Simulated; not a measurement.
**How many bands does the GW gap of CuCl (Nantokite) need?**

How do accuracy and time trade against each other in G0W0 on CuCl (Nantokite)?

Method: G0W0 on PBE, plane waves, PAW; PAW set soft_1.

The database entry behind the starting cell differs from later determinations by our own check (0.1 to 0.3 % short, probably kX units), so it need not match the best structure at ambient conditions.

In doubt: one-shot GW on d or f shells is unsure, so the values of those runs are not to be relied on.

**1. The starting structure**

Symmetry: F-43m, No. 216, cubic system. The conventional cell has a = 5.406 Å, b = 5.406 Å, c = 5.406 Å, α = 90.00°, β = 90.00°, γ = 90.00°. Cu has 4 Cl at 2.34 Å nearest. Nearest to Cl lie 4 Cu at 2.34 Å. Farther neighbours and most contacts between anions are not listed.

The cell and positions come from the Crystallography Open Database and are kept as given unless a step says otherwise.

**2. 41 empty bands, screening to 60 eV**

G0W0 replaces the xc potential by the self-energy, built once from these orbitals. Only a window of levels is corrected, while the sums run over the empty bands that the input names. This step takes PAW set soft_1 files.

The input, input.yaml:

```yaml
crystal:
  lattice:
    - [0.0, 2.70285, 2.70285]
    - [2.70285, 0.0, 2.70285]
    - [2.70285, 2.70285, 0.0]
  atoms:
    - { symbol: Cu, position: [0.0, 0.0, 0.0] }
    - { symbol: Cl, position: [0.25, 0.25, 0.25] }
kpoints:
  mp_grid: { grid: [6, 6, 6] }
hamiltonian:
  xc: pbe
  pseudopotentials: { kind: paw, paw: { folder: soft_1 } }
scf:
  occupations: { method: fixed }
gw:
  n_empty_bands: 41
  ecut_chi: 60
  qp_bands: [v2, c2]
  qp_kpoints: band_edges
  screening: { model: contour_deformation }
```

Command:

```sh
$ dft run input.yaml --threads 3 --pin off --max-ram 92160MiB --backend cuda --events-out ev --progress --plain --runs-dir out --devices 1 --max-vram 13GiB
```

Numbers of over 12 decimals in the logs are rounded to 6 here.

What it wrote:

```text
GPUs: using 1 of 1 available (devices: 1).
Engine: dft, x86_64-unknown-linux-gnu
Pseudopotentials: kind: paw
Pseudopotential: Cu, paw, valence charge 19, recommended cutoff 420 eV (normal), soft_1/Cu.paw
Pseudopotential: Cl, paw, valence charge 7, recommended cutoff 420 eV (normal), soft_1/Cl.paw
Functional definition: PBE
  parameter kappa = 0.804
  parameter beta = 0.066725
  exchange = pbe_x(kappa = kappa, mu = beta*pi^2/3)
  correlation = pbe_c(beta = beta)
device memory: the entry about to start is reckoned to put 0.5 GiB on a device that reports 54.9 GiB free (of which the cap on the GPU budget leaves the run 13.0 GiB)
GPU FFT provider: cuFFT
GPU libraries: cuBLAS 13.8.2, cuFFT 12.4.0, cuSOLVER 12.3.4
Crystal: 2 atoms, lattice volume = 39.491 Å³
Basis set: ecut = 420 eV, 749 PW (Γ)
Bands: 17, of which v1, the nominal top of the filled ones, is band 13 counted from 1 (12 counted from 0)
Symmetry: 24 space group operations
Space group: F-43m (ITA 216), of the structure as read, at distance tolerance 3.4e-5 Å
k-points: 16 of 216 (time reversal used)
Non-local potential: Cu, projectors of the file, l = 0: 3, l = 1: 2, l = 2: 3, l = 3: 1
Non-local potential: Cl, projectors of the file, l = 0: 2, l = 1: 2, l = 2: 1
PAW form: soft (Blöchl's): semilocal exchange-correlation on the pseudo side does not see the compensation charge
PAW one-centre angular grid: Cu, 590 points (default); XC on 64 Gauss nodes
PAW one-centre angular grid: Cl, 110 points (default); XC on 64 Gauss nodes
Initial density: superposition of atomic densities (chi_scale 0.1, normalization cell, long waves kept (reshape's long-wave potential 0.00 eV rms))
Initial wavefunctions: pseudopotential atomic-orbital guess
GPU buffer pool allocated for 19683 grid points (all kernels)
GPU transforms: local potential and band sums: pruned to the plane-wave sphere, on 25×25×25
Functional: x = pbe(κ = 0.804, μ = 0.219515), c = pbe(β = 0.066725)
SCF iter   1: F=—  HF=-7706.286387 eV  |F-HF|=—  |Δ(HF+E_count)|=         —  Δρ=1.01e-1  dr2=3.36e0  ethr=3.10e-3  ⟨swp⟩=4.9  Hψ=1210  notcnv=0  defer=28
preconditioner: auto → none  [insulator: Δε(μ)=1.816 eV  Ē_g=11.499 eV  n_scr=14 (ndim 8)  ℏωp=25.1 eV  f_vac=0.098  ε∞_Penn≈5.8]
SCF iter   2: F=—  HF=-7706.579130 eV  |F-HF|=—  |Δ(HF+E_count)|=   2.93e-1  Δρ=1.71e-1  dr2=6.80e0  ethr=3.10e-3  ⟨swp⟩=3.8  Hψ=760  notcnv=0  defer=23  recentre
SCF iter   3: F=—  HF=-7705.473711 eV  |F-HF|=—  |Δ(HF+E_count)|=    1.11e0  Δρ=2.80e-2  dr2=2.79e-1  ethr=3.10e-3  ⟨swp⟩=2.9  Hψ=682  notcnv=0  defer=29
SCF iter   4: F=—  HF=-7705.422868 eV  |F-HF|=—  |Δ(HF+E_count)|=   5.08e-2  Δρ=1.08e-2  dr2=1.45e-2  ethr=1.07e-3  ⟨swp⟩=2.4  Hψ=508  notcnv=0  defer=28
SCF iter   5: F=—  HF=-7705.436928 eV  |F-HF|=—  |Δ(HF+E_count)|=   1.41e-2  Δρ=8.52e-3  dr2=1.40e-2  ethr=5.59e-5  ⟨swp⟩=2.0  Hψ=518  notcnv=0  defer=30
SCF iter   6: F=—  HF=-7705.437431 eV  |F-HF|=—  |Δ(HF+E_count)|=   5.03e-4  Δρ=1.84e-3  dr2=6.67e-4  ethr=5.39e-5  ⟨swp⟩=2.0  Hψ=377  notcnv=0  defer=30
SCF iter   7: F=—  HF=-7705.437389 eV  |F-HF|=—  |Δ(HF+E_count)|=   4.22e-5  Δρ=2.22e-4  dr2=1.00e-5  ethr=2.56e-6  ⟨swp⟩=2.5  Hψ=350  notcnv=0  defer=10
SCF iter   8: F=—  HF=-7705.437389 eV  |F-HF|=—  |Δ(HF+E_count)|=   1.72e-8  Δρ=2.67e-5  dr2=1.92e-7  ethr=3.85e-8  ⟨swp⟩=2.5  Hψ=435  notcnv=0
SCF iter   9: F=-7705.437389 eV  HF=-7705.437389 eV  |F-HF|=1.09e-8  |Δ(HF+E_count)|=   1.71e-8  Δρ=4.96e-6  dr2=7.57e-9  ethr=3.85e-10  ⟨swp⟩=4.9  Hψ=1091  notcnv=0
SCF 1 converged in 9 iterations: F = -7705.437389 eV  dr2 = 7.57e-9
  greatest PAW one-centre occupation: 1.000 electrons in one spin orbital (limit 2), on the Cu atom at site 0 (counted from 0), in its partial waves of l = 0
device memory: the entry about to start is reckoned to put 0.5 GiB on a device that reports 54.8 GiB free (of which the cap on the GPU budget leaves the run 13.0 GiB)
NSCF: frozen V_eff on 16 k-points, pencils in batches of 32, up to order 68
the band table was solved once the SCF had ended and its energy, with any forces and stress, was formed, with the checks that follow a solve (1512 applications of the Hamiltonian). They found nothing against the state; the energy, forces and stress were not computed again (output.eigenvalues in the input reference)
device memory: the entry about to start is reckoned to put 1.2 GiB on a device that reports 54.2 GiB free (of which the cap on the GPU budget leaves the run 13.0 GiB)
NSCF: frozen V_eff on 16 k-points
G₀W₀ screening: q 1/16
[... further progress lines ...]
device memory: the entry about to start is reckoned to put 0.3 GiB on a device that reports 51.0 GiB free (of which the cap on the GPU budget leaves the run 13.0 GiB)
NSCF: frozen V_eff on 1 k-points
device memory: the entry about to start is reckoned to put 0.3 GiB on a device that reports 51.2 GiB free (of which the cap on the GPU budget leaves the run 13.0 GiB)
NSCF: frozen V_eff on 1 k-points
SCF converged after 9 iterations
Free energy (F): -7705.437389 eV
Harris-Foulkes:  -7705.437389 eV  (|F-HF|=1.09e-8)
Internal energy: -7705.437389 eV  (E = F + TS)
E sigma→0 (E₀):  -7705.437389 eV
Fermi energy:    7.295046 eV
--- Per-component energies (eV) ---
  E_band       = -520.945582
  E_kinetic    = 412.647687
  E_local      = -6313.218874  (includes V_loc(G=0)·N_el)
  E_nonlocal   = 938.300695
  E_hartree    = 2703.732632
  E_xc         = -173.911651
  E_vxc        = -202.236007  (∫ρ·V_xc dr)
  E_paw        = -2485.189172  (= ΣΔE_a)
  E_vpaw       = -763.896529  (= ΣTr[D̂ρ^β])
  E_aug_tail   = 0.001132  (compensation charges beyond the density's cutoff)
  E_ewald      = -2787.799838
  E_smearing   = -0.000000  (= −TS)
  E_closure    = 0.000000  (closes the sum)
  Σ components = -7705.437389   (vs F -7705.437389, Δ=0.00e0)
--- Band table (eV; the first three rows and the last of 16) ---
  k-point 0: bands = [... 9 lower, 5.7986, 7.2950, 7.2950, 7.2950, 7.8358, 13.9409, 13.9409, 13.9409]
  k-point 1: bands = [... 9 lower, 5.7864, 6.7648, 7.1694, 7.1694, 8.8397, 13.4527, 14.2585, 14.2585]
  k-point 2: bands = [... 9 lower, 5.8152, 6.1804, 6.8952, 6.8952, 9.9437, 13.5006, 14.4698, 14.4698]
  k-point 15: bands = [... 9 lower, 5.7381, 5.9736, 6.1767, 6.4506, 11.7445, 12.2680, 15.3437, 15.5831]
--- G₀W₀: contour deformation, 8 samples at zero and on the imaginary axis and 3 off it, 216 q-points, 41 empty bands' worth ---
  eigenvalues of the whole cell's RPA ε∞ on this k-mesh (on a slab, of 1 + 4πα/V) = 7.1921, 7.1921, 7.1921; static W/v taken at q = 0 is 0.139041
  bands read: the sum over 54 bands ends inside a degenerate multiplet in 4 slots, whose members it reads at an even weight; the widest, k=3: bands 54 to 55 (counted from 1) at 1/2 each
  gw.qp_kpoints: band_edges: 10 of 16 stored k-points solved, in 1 pass; an edge of the gap read off the rows below is read off those points alone
    valence top: of the k-points left out ik 13 came nearest to being solved in a further pass, in band 13 (counted from 1, as in the quasiparticle table): it holds the edge there only if its correction is more favourable than any solved in that band by at least 0.618 eV; those differ by 0.094 eV
    conduction bottom: of the k-points left out ik 6 came nearest to being solved in a further pass, in band 14 (counted from 1, as in the quasiparticle table): it holds the edge there only if its correction is more favourable than any solved in that band by at least 2.967 eV; those differ by 0.730 eV
  `?` marks the rows in doubt; gw_qp.tsv's column doubts and the gw_qp event give each row's grounds
    ik  band        ε_KS         Σx   Σc(E_QP)       V_xc       Z   E_QP_lin       E_QP  E_QP is
     0    12      7.2950   -42.0073     6.7265   -34.2140  0.6527     6.3966     6.2283  root ?
     0    13      7.2950   -42.0073     6.7265   -34.2140  0.6527     6.3966     6.2283  root ?
     0    14      7.8358    -7.4534    -3.8930   -11.7596  0.7357     8.3119     8.2490  root ?
     0    15     13.9409    -6.5065    -4.2880   -11.7900  0.7123    14.7399    14.9362  root ?
     1    12      7.1694   -42.1943     6.8694   -34.2404  0.6498     6.2489     6.0849  root ?
     1    13      7.1694   -42.1943     6.8694   -34.2404  0.6498     6.2489     6.0849  root ?
     1    14      8.8397    -8.8275    -3.7836   -13.0551  0.7267     9.3694     9.2838  root ?
     1    15     13.4527    -6.7728    -4.2037   -11.9120  0.7116    14.1891    14.3881  root ?
     2    12      6.8952   -42.2440     7.1060   -34.0259  0.6438     5.9399     5.7830  root ?
     2    13      6.8952   -42.2440     7.1060   -34.0259  0.6438     5.9399     5.7830  root ?
     2    14      9.9437    -7.7882    -3.9726   -12.6399  0.7247    10.6197    10.8228  root ?
     2    15     13.5006    -7.6557    -4.2459   -12.7068  0.7009    14.1207    14.3057  root ?
     3    12      6.7291   -41.9343     7.1815   -33.6326  0.6409     5.7606     5.6089  root ?
     3    13      6.7291   -41.9343     7.1815   -33.6326  0.6409     5.7606     5.6089  root ?
     3    14     10.1785    -7.8867    -3.9422   -12.7331  0.7262    10.8788    11.0827  root ?
     3    15     14.1030    -8.1202    -4.6686   -13.2279  0.6887    14.6168    14.5421  root ?
     4    12      6.9769   -42.3342     7.0513   -34.1829  0.6447     6.0354     5.8769  root ?
     4    13      6.9769   -42.3342     7.0513   -34.1829  0.6447     6.0354     5.8769  root ?
     4    14      9.1903    -9.3505    -3.7240   -13.5203  0.7249     9.7245     9.6361  root ?
     4    15     12.9198    -6.5882    -4.1570   -11.7068  0.7178    13.6792    13.8814  root ?
     5    12      6.7033   -42.6721     7.3482   -34.1973  0.6375     5.7279     5.5768  root ?
     5    13      6.8176   -42.9292     7.2695   -34.5381  0.6401     5.8492     5.6962  root ?
     5    14     10.3479    -8.6528    -3.8937   -13.4035  0.7177    11.0038    11.2050  root ?
     5    15     12.6419    -7.8244    -4.0257   -12.7824  0.7142    13.3708    13.5742  root ?
[...]
8    15     13.1876    -7.7163    -4.0656   -12.6960  0.7130    13.9008    14.1016  root ?
     9    12      6.4298   -43.5054     7.7516   -34.6055  0.6281     5.4234     5.2815  root ?
     9    13      6.4298   -43.5054     7.7516   -34.6055  0.6281     5.4234     5.2815  root ?
     9    14     10.6775    -8.8692    -3.7578   -13.0213  0.7203    11.1239    11.0719  root ?
     9    15     11.8519    -9.3425    -3.9570   -14.3501  0.7130    12.6993    12.9025  root ?
    12    12      6.1874   -44.2505     8.1233   -34.9663  0.6196     5.1564     5.0265  root ?
    12    13      6.1874   -44.2505     8.1233   -34.9663  0.6196     5.1564     5.0265  root ?
    12    14     10.7171   -10.8876    -3.1027   -14.2602  0.7242    11.0027    10.9869  root
    12    15     11.7349   -10.9217    -3.7858   -15.7500  0.7104    12.5798    12.7775  root ?
```

Elapsed: 10 s, on 1 × NVIDIA H100 80GB HBM3 (shared by 6 runs) with 3 threads of AMD EPYC 7R13 (Zen 3), shared host; peak memory 0.98 GiB; 9.2 s of CPU time.

This step gave:

| Item | Value |
| --- | --- |
| bands summed | 54 |
| RPA ε∞ on this mesh (eigenvalues) | 7.192, 7.192, 7.192 |
| plane waves in the screening matrix | 51 |
| q-points in the mesh | 216 |
| G0W0 gap on the mesh | 2.021 eV |
| k of the valence top | 0, 0, 0 |
| k of the conduction bottom | 0, 0, 0 |
| starting gap on the mesh | 0.5408 eV |
| Z at the valence top | 0.6527 |
| Z at the conduction bottom | 0.7357 |
| least direct G0W0 gap on the computed points | 2.021 eV |

The gap on the mesh goes from 0.54 eV to 2.02 eV, a correction of +1.48 eV. The program marks an edge row as in doubt. Between the two edge states, bare exchange in place of the xc potential would open the gap by 12.10 eV, and correlation takes back 10.62 eV.

**3. 117 empty bands, screening to 120 eV**

Another rung: the empty bands reach about as high as the screening cutoff, so the two stay in balance.

Edit input.yaml of step 2 so:

```diff
@@ -16,4 +16,4 @@
 gw:
-  n_empty_bands: 41
-  ecut_chi: 60
+  n_empty_bands: 117
+  ecut_chi: 120
   qp_bands: [v2, c2]
```

What it wrote:

```text
GPUs: using 1 of 1 available (devices: 1).
[...]
GPU FFT provider: cuFFT
GPU libraries: cuBLAS 13.8.2, cuFFT 12.4.0, cuSOLVER 12.3.4
Crystal: 2 atoms, lattice volume = 39.491 Å³
Basis set: ecut = 420 eV, 749 PW (Γ)
Bands: 17, of which v1, the nominal top of the filled ones, is band 13 counted from 1 (12 counted from 0)
Symmetry: 24 space group operations
[...]
k-points: 16 of 216 (time reversal used)
[...]
GPU buffer pool allocated for 19683 grid points (all kernels)
[...]
SCF iter   1: F=—  HF=-7706.286387 eV  |F-HF|=—  |Δ(HF+E_count)|=         —  Δρ=1.01e-1  dr2=3.36e0  ethr=3.10e-3  ⟨swp⟩=4.9  Hψ=1210  notcnv=0  defer=28
[...]
SCF iter   9: F=-7705.437389 eV  HF=-7705.437389 eV  |F-HF|=1.09e-8  |Δ(HF+E_count)|=   1.71e-8  Δρ=4.96e-6  dr2=7.57e-9  ethr=3.85e-10  ⟨swp⟩=4.9  Hψ=1091  notcnv=0
SCF 1 converged in 9 iterations: F = -7705.437389 eV  dr2 = 7.57e-9
[...]
NSCF: frozen V_eff on 16 k-points, pencils in batches of 32, up to order 68
[...]
NSCF: frozen V_eff on 16 k-points
G₀W₀ screening: q 1/16
[... further progress lines ...]
[...]
SCF converged after 9 iterations
Free energy (F): -7705.437389 eV
[...]
Internal energy: -7705.437389 eV  (E = F + TS)
E sigma→0 (E₀):  -7705.437389 eV
Fermi energy:    7.295046 eV
[...]
--- Band table (eV; the first three rows and the last of 16) ---
  k-point 0: bands = [... 9 lower, 5.7986, 7.2950, 7.2950, 7.2950, 7.8358, 13.9409, 13.9409, 13.9409]
  k-point 1: bands = [... 9 lower, 5.7864, 6.7648, 7.1694, 7.1694, 8.8397, 13.4527, 14.2585, 14.2585]
  k-point 2: bands = [... 9 lower, 5.8152, 6.1804, 6.8952, 6.8952, 9.9437, 13.5006, 14.4698, 14.4698]
  k-point 15: bands = [... 9 lower, 5.7381, 5.9736, 6.1767, 6.4506, 11.7445, 12.2680, 15.3437, 15.5831]
[...]
0    12      7.2950   -42.0073     6.9539   -34.2140  0.6478     6.6175     6.4557  root ?
     0    13      7.2950   -42.0073     6.9539   -34.2140  0.6478     6.6175     6.4557  root ?
     0    14      7.8358    -7.4534    -4.0289   -11.7596  0.7341     8.1301     8.1132  root
     0    15     13.9409    -6.5065    -4.8375   -11.7900  0.7112    14.4776    14.3868  root ?
     1    12      7.1694   -42.1943     7.1008   -34.2404  0.6450     6.4778     6.3164  root ?
     1    13      7.1694   -42.1943     7.1008   -34.2404  0.6450     6.4778     6.3164  root ?
     1    14      8.8397    -8.8275    -3.9240   -13.0551  0.7248     9.1651     9.1433  root
     1    15     13.4527    -6.7728    -4.7168   -11.9120  0.7107    13.9430    13.8750  root ?
     2    12      6.8952   -42.2440     7.3414   -34.0259  0.6393     6.1774     6.0185  root ?
     2    13      6.8952   -42.2440     7.3414   -34.0259  0.6393     6.1774     6.0185  root ?
[...]
2    15     13.5006    -7.6557    -4.6928   -12.7068  0.6996    13.8949    13.8589  root
[...]
3    15     14.1030    -8.1202    -4.8151   -13.2279  0.6861    14.4121    14.3955  root
[...]
4    14      9.1903    -9.3505    -3.8669   -13.5203  0.7229     9.5150     9.4931  root
[...]
7    15     13.3127    -8.5329    -4.2264   -13.0704  0.7053    13.6461    13.6239  root
[...]
9    14     10.6775    -8.8692    -3.8726   -13.0213  0.7195    10.9744    10.9570  root
     9    15     11.8519    -9.3425    -4.2050   -14.3501  0.7122    12.4734    12.6545  root ?
    12    12      6.1874   -44.2505     8.4021   -34.9663  0.6155     5.4483     5.3053  root ?
    12    13      6.1874   -44.2505     8.4021   -34.9663  0.6155     5.4483     5.3053  root ?
    12    14     10.7171   -10.8876    -3.1496   -14.2602  0.7232    10.9495    10.9400  root
    12    15     11.7349   -10.9217    -4.0065   -15.7500  0.7090    12.3752    12.5568  root ?
```

Run time: 20 s. Hardware: 1 × NVIDIA H100 80GB HBM3 (shared by 6 runs) with 3 threads; peak memory 1.1 GiB.

Numbers from this step:

| Item | Value |
| --- | --- |
| bands summed | 130 |
| RPA ε∞ on this mesh (eigenvalues) | 7.183, 7.183, 7.183 |
| plane waves in the screening matrix | 113 |
| q-points in the mesh | 216 |
| G0W0 gap on the mesh | 1.657 eV |
| k of the valence top | 0, 0, 0 |
| k of the conduction bottom | 0, 0, 0 |
| starting gap on the mesh | 0.5408 eV |
| Z at the valence top | 0.6478 |
| Z at the conduction bottom | 0.7341 |
| least direct G0W0 gap on the computed points | 1.657 eV |

Against the run with 6×6×6 mesh, 41 empty bands, screening to 60 eV, PAW set soft_1 files, the gap moves by −0.36 eV.

**4. 253 empty bands, screening to 200 eV**

Edit input.yaml of step 3 so:

```diff
@@ -16,4 +16,4 @@
 gw:
-  n_empty_bands: 117
-  ecut_chi: 120
+  n_empty_bands: 253
+  ecut_chi: 200.0
   qp_bands: [v2, c2]
```

What it wrote:

```text
GPUs: using 1 of 1 available (devices: 1).
[...]
GPU FFT provider: cuFFT
GPU libraries: cuBLAS 13.8.2, cuFFT 12.4.0, cuSOLVER 12.3.4
Crystal: 2 atoms, lattice volume = 39.491 Å³
Basis set: ecut = 420 eV, 749 PW (Γ)
Bands: 17, of which v1, the nominal top of the filled ones, is band 13 counted from 1 (12 counted from 0)
Symmetry: 24 space group operations
[...]
k-points: 16 of 216 (time reversal used)
[...]
9    15     11.8519    -9.3425    -4.5642   -14.3501  0.7117    12.3813    12.2953  root ?
    12    12      6.1874   -44.2505     8.4008   -34.9663  0.6138     5.4447     5.3040  root ?
    12    13      6.1874   -44.2505     8.4008   -34.9663  0.6138     5.4447     5.3040  root ?
    12    14     10.7171   -10.8876    -3.1862   -14.2602  0.7225    10.9096    10.9035  root
    12    15     11.7349   -10.9217    -4.3772   -15.7500  0.7083    12.2806    12.1861  root ?
[key lines of the parts left out:]
SCF converged after 9 iterations
Free energy (F): -7705.437389 eV
Fermi energy:    7.295046 eV
```

It took 24 s on 1 × NVIDIA H100 80GB HBM3 (shared by 6 runs) with 3 threads; peak memory 1.3 GiB; 32 s of CPU time.

This step gave:

* bands summed: 266
* RPA ε∞ on this mesh (eigenvalues): 7.162, 7.162, 7.162
* plane waves in the screening matrix: 259
* G0W0 gap on the mesh: 1.608 eV
* k of the valence top: 0, 0, 0
* k of the conduction bottom: 0, 0, 0
* starting gap on the mesh: 0.5408 eV
* least direct G0W0 gap on the computed points: 1.608 eV

Against the run with 6×6×6 mesh, 117 empty bands, screening to 120 eV, PAW set soft_1 files, the gap moves by −0.05 eV.

(Part 1 of 2 ends here.)

[Paths, hosts, dates, memory and timing lines, banners, echoed tables and standing remarks are left out of the program output.]

[Logs are printed without paths, hosts, clocks, repeated set-up lines and the standing remarks that a program may print on its own settings, such as how far it seeks lower states.]

[Runs of the session that timed out or met a known fault of the program may be left out.]

[Cells called generated may have been cut or substituted from an entry of the Crystallography Open Database or the Materials Project.]

[Hosts, paths, dates, database ids (printed as entryN), source tags and the programs' standing remarks are cut or masked in the printed files.]
